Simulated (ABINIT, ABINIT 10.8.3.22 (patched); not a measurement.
# Ca2Pb (Fm-3m): changed settings of a GW run in ABINIT

Aim: change inputs of a GW run on Ca2Pb (Fm-3m) and see what moves.

Calculated with ABINIT 10.8.3.22 (patched build); PBEsol and many-body steps on it, plane waves.

Report form: the programs' logs are mostly left out.

**1. The starting structure**

Symmetry: Fm-3m, No. 225, cubic system. The conventional cell has a = 7.603 Å, b = 7.603 Å, c = 7.603 Å, α = 90.00°, β = 90.00°, γ = 90.00°. Ca has 4 Pb at 3.29 Å nearest. Nearest to Pb lie 8 Ca at 3.29 Å. Farther neighbours are not listed.

Coordinates:

```cif
data_structure
_symmetry_space_group_name_H-M 'P 1'
_symmetry_Int_Tables_number 1
_cell_length_a 5.3762
_cell_length_b 5.3762
_cell_length_c 5.3762
_cell_angle_alpha 60.000
_cell_angle_beta 60.000
_cell_angle_gamma 60.000
_cell_volume 109.88
loop_
_atom_site_label
_atom_site_type_symbol
_atom_site_fract_x
_atom_site_fract_y
_atom_site_fract_z
_atom_site_occupancy
Ca1 Ca 0.75000 0.75000 0.75000 1
Ca2 Ca 0.25000 0.25000 0.25000 1
Pb3 Pb 0.00000 0.00000 0.00000 1
```

The cell and positions are those that the Materials Project relaxed with its own functionals (PBE, PBE+U or r2SCAN), kept fixed. Spin-orbit coupling is left out unless a step names it.

**2. Screening, 2×2×2 mesh, 53 bands, screening to 87.1 eV**

This step: ABINIT 10.8.3.22 (patched build); RPA screening on PBEsol, plane waves, norm-conserving pseudopotentials.

The RPA dielectric matrix is built and inverted for each q.

run.abi reads:

```
acell 3*1.0 Angstrom
rprim 
  0.000000000000 3.801573480000 3.801573480000
  3.801573480000 0.000000000000 3.801573480000
  3.801573480000 3.801573480000 0.000000000000
ntypat 2
znucl 20 82
natom 3
typat 1 1 2
xred 
  0.750000000000 0.750000000000 0.750000000000
  0.250000000000 0.250000000000 0.250000000000
  0.000000000000 0.000000000000 0.000000000000
pp_dirpath "pseudos"
pseudos "Ca.upf, Pb.upf"
ecut 28
ngkpt 2 2 2
nshiftk 1
shiftk 0 0 0
kptopt 1
chksymbreak 0
istwfk *1
occopt 1
irdwfk 1
optdriver 3
nband 53
ecuteps 3.2
inclvkb 2
awtr 1
symchi 1
indata_prefix "in"
outdata_prefix "out"
tmpdata_prefix "tmp"
```

Launch:

```console
> abinit run.abi > log
```

Wall time 8.7 s (1 MPI rank of Arm Neoverse V2, shared host); peak memory 0.22 GiB.

This step gave:

```yaml
eps_infinity_with_local_fields_on_this_mesh_along_the_program_s_q_direction: 59.47
the_same_without_local_fields: 78.54
plasma_frequency: 20.66 eV
plane_waves_in_the_screening_matrix: 181
```

Local fields lower ε∞ by 24 %. On a Γ-centred mesh this coarse the value itself is usually too large, while a short band sum pulls it down.

**3. Base**

The self-energy is evaluated for the states that the input lists, and the levels follow from it, in one-shot runs by the linearised quasiparticle equation.

This step: G0W0 on PBEsol, plane waves, norm-conserving pseudopotentials.

Changes to run.abi since step 2:

```diff
@@ -24,8 +24,19 @@
 irdwfk 1
-optdriver 3
+optdriver 4
 nband 53
+gwcalctyp 0
+ecutsigx 28
+symsigma 1
+nkptgw 3
+kptgw 
+  0.5000000000 0.0000000000 0.0000000000
+  0.5000000000 0.5000000000 0.0000000000
+  0.0000000000 0.0000000000 0.0000000000
+bdgw 
+  16 20
+  16 19
+  15 20
 ecuteps 3.2
-inclvkb 2
-awtr 1
-symchi 1
+irdscr 1
+ppmodel 1
 indata_prefix "in"
```

Launch:

```console
> abinit run.abi > log
```

The job ended after 8.1 s (1 MPI rank; peak memory 0.26 GiB).

This step gave:

- G0W0 gap on the points computed: 1.096 eV
- starting gap on the mesh: 0.6275 eV
- k of the valence top: 0.5, 0, 0
- k of the conduction bottom: 0.5, 0.5, 0
- Z at the valence top: 0.815
- Z at the conduction bottom: 0.822
- least direct G0W0 gap on the computed points: 1.400 eV

The gap on the mesh goes from 0.63 eV to 1.10 eV, a correction of +0.47 eV.

**4. No symmetry in the self-energy**

Changes to run.abi since step 3:

```diff
@@ -28,3 +28,3 @@
 ecutsigx 28
-symsigma 1
+symsigma 0
 nkptgw 3
```

Launch:

```console
> abinit run.abi > log
```

The job ended after 15 s (1 MPI rank; peak memory 0.25 GiB).

Numbers from this step:

| Item | Value |
| --- | --- |
| G0W0 gap on the points computed | 1.096 eV |
| starting gap on the mesh | 0.6275 eV |
| k of the valence top | 0.5, 0, 0 |
| k of the conduction bottom | 0.5, 0.5, 0 |
| Z at the valence top | 0.815 |
| Z at the conduction bottom | 0.822 |
| least direct G0W0 gap on the computed points | 1.399 eV |

Against G0W0 in ABINIT (2×2×2 mesh, 53 bands, screening to 87.1 eV, Godby-Needs plasmon pole), the gap moves by +0.000 eV.

**5. Broadening of the poles**

Changes to run.abi since step 4:

```diff
@@ -28,3 +28,3 @@
 ecutsigx 28
-symsigma 0
+symsigma 1
 nkptgw 3
@@ -41,2 +41,3 @@
 ppmodel 1
+zcut 0.5 eV
 indata_prefix "in"
```

Launch:

```console
> abinit run.abi > log
```

Run time: 8.2 s. Hardware: 1 MPI rank; peak memory 0.26 GiB.

This step gave:

```
G0W0 gap on the points computed              : 1.077 eV
starting gap on the mesh                     : 0.6275 eV
k of the valence top                         : 0.5, 0, 0
k of the conduction bottom                   : 0.5, 0.5, 0
least direct G0W0 gap on the computed points : 1.384 eV
```

Against G0W0 in ABINIT (2×2×2 mesh, 53 bands, screening to 87.1 eV, Godby-Needs plasmon pole), the gap moves by −0.019 eV.

**6. Exchange cutoff**

Changes to run.abi since step 5:

```diff
@@ -27,3 +27,3 @@
 gwcalctyp 0
-ecutsigx 28
+ecutsigx 4.2
 symsigma 1
@@ -41,3 +41,2 @@
 ppmodel 1
-zcut 0.5 eV
 indata_prefix "in"
```

Launch:

```console
> abinit run.abi > log
```

Wall time 8.2 s (1 MPI rank); peak memory 0.22 GiB.

Numbers from this step:

- G0W0 gap on the points computed: 1.115 eV
- starting gap on the mesh: 0.6275 eV
- k of the valence top: 0.5, 0, 0
- k of the conduction bottom: 0.5, 0.5, 0
- Z at the valence top: 0.815
- Z at the conduction bottom: 0.822
- least direct G0W0 gap on the computed points: 1.351 eV

**7. Smaller part of the screening matrix**

Changes to run.abi since step 6:

```diff
@@ -27,3 +27,3 @@
 gwcalctyp 0
-ecutsigx 4.2
+ecutsigx 28
 symsigma 1
@@ -38,3 +38,3 @@
   15 20
-ecuteps 3.2
+ecuteps 1.6
 irdscr 1
```

Launch:

```console
> abinit run.abi > log
```

The job ended after 5 s (1 MPI rank; peak memory 0.25 GiB).

This step gave:

* G0W0 gap on the points computed: 1.070 eV
* starting gap on the mesh: 0.6275 eV
* k of the valence top: 0.5, 0, 0
* k of the conduction bottom: 0.5, 0.5, 0
* Z at the valence top: 0.818
* Z at the conduction bottom: 0.823
* least direct G0W0 gap on the computed points: 1.364 eV

**8. Another k mesh than the file's**

Changes to run.abi since step 7:

```diff
@@ -16,3 +16,3 @@
 ecut 28
-ngkpt 2 2 2
+ngkpt 3 3 3
 nshiftk 1
@@ -38,3 +38,3 @@
   15 20
-ecuteps 1.6
+ecuteps 3.2
 irdscr 1
```

Launch:

```console
> abinit run.abi > log
```

Run time: 1.4 s. Hardware: 1 MPI rank; peak memory 0.05 GiB.

The run stopped with an error after 1.4 s.

The program's words: Cannot continue, basic dimensions/parameters reported in the header do not agree with input file. Check consistency between the content of the WFK external file and the input file.

The fault put into this input: another k mesh than the file's.

**9. Screening cutoff above the file's**

Changes to run.abi since step 8:

```diff
@@ -16,3 +16,3 @@
 ecut 28
-ngkpt 3 3 3
+ngkpt 2 2 2
 nshiftk 1
@@ -38,3 +38,3 @@
   15 20
-ecuteps 3.2
+ecuteps 12.8
 irdscr 1
```

Launch:

```console
> abinit run.abi > log
```

Wall time 8 s (1 MPI rank); peak memory 0.26 GiB.

The run ended normally, though the input holds a fault or crude settings.

The fault put into this input: screening cutoff above the file's. It printed a gap of 1.10 eV, the value of the sound run: the program fell back on what its files hold, so an unchanged gap is no proof of convergence.

**10. The runs together**

Times are wall times on 1 MPI rank of Arm Neoverse V2, shared host, good to a factor of about two. A run's time includes the screening step that it read.

```csv
run,mesh,bands,screening cutoff (eV),DFT gap (eV),gap on the mesh (eV),direct (eV),ε∞ used,time
base,2×2×2,53,87.1,0.627,1.096,1.400,59.47,17 s
no symmetry in the self-energy,2×2×2,53,87.1,0.627,1.096,1.399,59.47,24 s
broadening of the poles,2×2×2,53,87.1,0.627,1.077,1.384,59.47,17 s
exchange cutoff,2×2×2,53,87.1,0.627,1.115,1.351,59.47,17 s
smaller part of the screening matrix,2×2×2,53,43.5,0.627,1.070,1.364,59.47,14 s
```

**11. Summary of results**

| Quantity | Value |
| --- | --- |
| base | 1.096 eV |
| no symmetry in the self-energy | 1.096 eV |
| broadening of the poles | 1.077 eV |
| exchange cutoff | 1.115 eV |
| smaller part of the screening matrix | 1.070 eV |
| known limits | not at the basis limit; exchange with frozen shells missing; mesh may overstate the screening; no spin-orbit coupling; coarse k mesh |

**Reading.** No symmetry in the self-energy: no change against base (keys changed: symsigma). Broadening of the poles: −0.019 eV against base (keys changed: zcut). Exchange cutoff: +0.019 eV against base (keys changed: ecutsigx). Smaller part of the screening matrix: −0.026 eV against base (keys changed: ecuteps). Bands and cutoff are finite, so the gap is not at the basis limit. The miss can reach some tenths of an eV and take either sign; the mesh is an error of its own. The 2×2×2 mesh is coarse for this cell, which bears on the long-range parts of exchange and screening. Where an edge is built on 6p states of lead, bismuth or thallium, scalar-relativistic gaps usually stand too wide, by a few tenths to over one eV. The norm-conserving file of at least one element keeps a d shell over frozen s and p shells of the same row. Exchange with those shells is missing from the self-energy, an error of 0.3 to 0.9 eV in cases checked, whose sign depends on which edge lies on those atoms. For the PBEsol start: The RPA ε∞ on this mesh reaches over 25; with a narrow direct gap a coarse mesh can overstate it, and the correction is then too small. The many-body steps are scalar-relativistic: spin-orbit coupling is not in them.

[Paths, hosts, dates, memory and timing lines, banners, echoed tables and standing remarks are left out of the program output.]

[Logs are printed without paths, hosts, clocks, repeated set-up lines and the standing remarks that a program may print on its own settings, such as how far it seeks lower states.]

[Runs of the session that timed out or met a known fault of the program may be left out.]

[Hosts, paths, dates, database ids (printed as entryN), source tags and the programs' standing remarks are cut or masked in the printed files.]

[G0W0 gaps are taken among the corrected bands and points alone; a level outside them can change the order at an edge.]

[Where the unnamed code stands beside ABINIT at settings called matched, ABINIT's density can come from a denser mesh and the files from another edition; pairs whose starting gaps differed by over 0.03 eV were left out, so agreement reads better than it is.]
